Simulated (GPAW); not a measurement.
## CuI (Marshite): second-harmonic generation and kin

Wanted: χ(2) of CuI (Marshite) below and across the gap. The cell comes from an older database entry, whose edges can differ from later determinations, mostly by under a per cent.

Program: GPAW 26.7.0. Level of theory: DFT, LDA, plane-wave PAW (GPAW data sets), scalar-relativistic, independent-particle second-harmonic generation. Results are calculated unless marked as measured.

This is a report of a sequence of runs, with most program output left out.

The database entry behind the starting cell differs from later determinations by our own check (about 0.15 % long (mineral sample)), so it need not match the best structure at ambient conditions.

## 1. Set-up

The structure is cubic, space group F-43m (No. 216). The conventional cell has a = 6.063 Å, b = 6.063 Å, c = 6.063 Å, α = 90.00°, β = 90.00°, γ = 90.00°. I has 4 Cu at 2.63 Å nearest. Cu has 4 I at 2.63 Å nearest. Farther neighbours and most contacts between anions are not listed.

## 2. Ground state

The self-consistent density comes first; it also tells whether there is a gap, which decides the occupations and the need for a Drude term.

This step: DFT, LDA, plane-wave PAW (GPAW data sets), scalar-relativistic, ground state (GPAW 26.7.0).

Contents of gs.py:

```python
from ase import Atoms
from ase.dft.bandgap import bandgap
from gpaw import GPAW, PW, FermiDirac

atoms = Atoms(['I', 'Cu'],
              cell=[[0.000000000000, 3.031500000000, 3.031500000000],
                    [3.031500000000, 0.000000000000, 3.031500000000],
                    [3.031500000000, 3.031500000000, 0.000000000000]],
              scaled_positions=[[0.000000000000, 0.000000000000, 0.000000000000],
                                [0.750000000000, 0.750000000000, 0.750000000000]],
              pbc=[True, True, True])
atoms.calc = GPAW(mode=PW(450), xc='LDA', kpts={'size': (6, 6, 6), 'gamma': True},
                  occupations=FermiDirac(0.05), maxiter=150, txt='gs.txt')
print('energy (eV)', atoms.get_potential_energy())
print('Fermi level (eV)', atoms.calc.get_fermi_level())
print('valence electrons', atoms.calc.get_number_of_electrons())
print('gap (eV)', bandgap(atoms.calc, output=None)[0])
print('direct gap (eV)', bandgap(atoms.calc, direct=True, output=None)[0])
atoms.calc.write('gs.gpw')
```

The run is started by

```console
> OMP_NUM_THREADS=1 python gs.py
```

Wall time 6 s (1 thread of Arm Neoverse V1, shared host); peak memory 0.13 GiB.

Numbers from this step:

```
energy                 : -6.772 eV
Fermi energy           : 4.597 eV
gap on the k-mesh      : 0.9544 eV
direct gap on the mesh : 0.9544 eV
electrons              : 18
```

There is a gap, 0.95 eV on this mesh (points off the mesh can give less).

## 3. Momentum matrix elements

Second-order sums need momentum matrix elements between all pairs of bands on a mesh that isn't folded by the point group.

This step: DFT, LDA, plane-wave PAW (GPAW data sets), scalar-relativistic, bands at fixed density, momentum matrix elements (GPAW 26.7.0).

Contents of nlo.py:

```python
from ase.dft.bandgap import bandgap
from gpaw import GPAW, FermiDirac
from gpaw.nlopt.matrixel import make_nlodata

calc = GPAW('gs.gpw').fixed_density(kpts={'size': (8, 8, 8), 'gamma': False}, nbands=25, convergence={'bands': 19},
                                    occupations=FermiDirac(0.001), symmetry={'point_group': False, 'time_reversal': True}, txt='nlo.txt')
print('gap (eV)', bandgap(calc, output=None)[0])
print('direct gap (eV)', bandgap(calc, direct=True, output=None)[0])
print('top band over the Fermi level (eV)', min(calc.get_eigenvalues(kpt=k)[18] for k in range(len(calc.get_ibz_k_points()))) - calc.get_fermi_level())
calc.write('nlo.gpw', mode='all')
make_nlodata('nlo.gpw', ni=0, nf=19).write('mml.npz')
```

The run is started by

```console
> OMP_NUM_THREADS=1 python nlo.py
```

Elapsed: 2 min, on 1 thread; peak memory 0.36 GiB.

Read-outs, printed or worked out from the files:

| Item | Value |
| --- | --- |
| direct gap on the mesh | 1.263 eV |

## 4. Second-harmonic generation

χ(2) couples two photons to one and vanishes in a crystal with a centre of inversion.

This step: DFT, LDA, plane-wave PAW (GPAW data sets), scalar-relativistic, independent-particle second-harmonic generation (GPAW 26.7.0).

Contents of shg.py:

```python
import numpy as np
from gpaw.mpi import world
from gpaw.nlopt.basic import NLOData
from gpaw.nlopt.shg import get_shg

nlodata = NLOData.load('mml.npz', comm=world)
w = np.linspace(0.05, 6, 121)
for pol in ['xyz']:
    x = get_shg(nlodata, freqs=w, eta=0.1, pol=pol, eshift=0, gauge='lg', out_name=f'shg_{pol}.npy')
    np.savetxt(f'shg_{pol}.txt', np.c_[w, x[1].real * 1e12, x[1].imag * 1e12], fmt='%.5g', header='eV, Re and Im chi(2) in pm/V')
```

The run is started by

```console
> OMP_NUM_THREADS=1 python shg.py
```

Elapsed: 12 s, on 1 thread; peak memory 0.1 GiB.

Numbers from this step:

- largest chi(2) component at low energy: 39.42 pm/V
- largest chi(2) at a resonance: 205.9 pm/V

Sum at mesh points, not converged in k. The |χ(2)(−2ω;ω,ω)|, xyz by pump photon energy:

```tsv
pump photon energy (eV)	|χ(2)(−2ω;ω,ω)|, xyz (pm/V)
0.2	41.1
0.4	48.0
0.6	60.6
0.8	61.2
1.0	76.4
1.2	65.3
1.4	133
1.6	122
1.8	143
2.0	123
2.2	152
2.4	99.0
2.6	100
2.8	92.1
3.0	129
3.2	169
3.4	162
3.6	118
3.8	109
4.0	130
4.2	105
4.4	25.9
4.6	3.62
4.8	13.7
5.0	5.15
5.2	4.83
5.4	16.6
5.6	16.0
5.8	40.7
6.0	35.3
```

## 5. Shift current

The shift current is the intrinsic part of the bulk photovoltaic effect.

This step: DFT, LDA, plane-wave PAW (GPAW data sets), scalar-relativistic, independent-particle shift current (GPAW 26.7.0).

Contents of shift.py:

```python
import numpy as np
from gpaw.mpi import world
from gpaw.nlopt.basic import NLOData
from gpaw.nlopt.shift import get_shift

nlodata = NLOData.load('mml.npz', comm=world)
w = np.linspace(0.0, 8, 121)
for pol in ['xyz']:
    x = get_shift(nlodata, freqs=w, eta=0.2, pol=pol, eshift=0, Etol=0.01, out_name=f'shift_{pol}.npy')
    np.savetxt(f'shift_{pol}.txt', np.c_[w, x[1].real * 1e6], fmt='%.5g', header='eV, sigma in uA/V^2')
```

The run is started by

```console
> OMP_NUM_THREADS=1 python shift.py
```

Elapsed: 1.1 s, on 1 thread; peak memory 0.1 GiB.

Read-outs, printed or worked out from the files:

- largest shift conductivity in size: 20.80 uA/V²

Sum at mesh points, not converged in k. The shift-current conductivity, xyz by photon energy:

```tsv
photon energy (eV)	shift-current conductivity, xyz (uA/V²)
0.00	0
0.25	-0.0622
0.50	-0.136
0.75	-0.245
1.00	-0.474
1.25	-0.989
1.50	-1.08
1.75	-1.90
2.00	-2.78
2.25	-2.90
2.50	-3.57
2.75	-6.46
3.00	-6.63
3.25	-5.36
3.50	-6.68
3.75	-4.70
4.00	0.731
4.25	-7.20
4.50	-8.34
4.75	-7.18
5.00	-2.37
5.25	1.91
5.50	-8.85
5.75	-17.4
6.00	-17.4
6.25	-18.3
6.50	-18.9
6.75	-20.5
7.00	-19.6
7.25	-15.7
7.50	-13.1
7.75	-9.87
8.00	-8.24
```

## 6. Broadening in the shift current, 0.2 eV

The broadening is typed; it stands in for lifetimes and for the finite mesh, and it sets peak heights.

shift.py is that of step 5.

The run is started by

```console
> OMP_NUM_THREADS=1 python shift.py
```

Wall time 1.2 s (1 thread); peak memory 0.1 GiB.

Sum at mesh points, not converged in k. The shift-current conductivity, xyz by photon energy:

(Unchanged from step 5.)

## 7. Results

| Item | Value |
| --- | --- |
| largest chi(2) component at low energy (second-harmonic generation, xyz) | 39.4 pm/V |
| largest shift conductivity in size (shift current) | 20.8 uA/V² |
| largest shift conductivity in size (broadening in the shift current, 0.2 eV) | 20.8 uA/V² |

**Reading.** The largest component at low energy is 39.4 pm/V; the highest resonance of the components run reaches 206 pm/V on the program's fine grid, a height that hangs on mesh and broadening. Heights and fine structure depend on the k-mesh and the broadening typed. These are independent-particle sums without local fields or excitons, and a gap that is too small makes χ(2) too large. Spin-orbit coupling is left out although heavy atoms are present. Second-order sums converge slowly in k, and this mesh is coarse, so single components can be off by a large factor.

[Machine, clock and banner lines and Python warnings are left out of the logs.]

[Logs are printed without paths, hosts, clocks, repeated set-up lines and the standing remarks that a program may print on its own settings, such as how far it seeks lower states.]

[Hosts, paths, dates, database ids (printed as entryN), source tags and the programs' standing remarks are cut or masked in the printed files.]
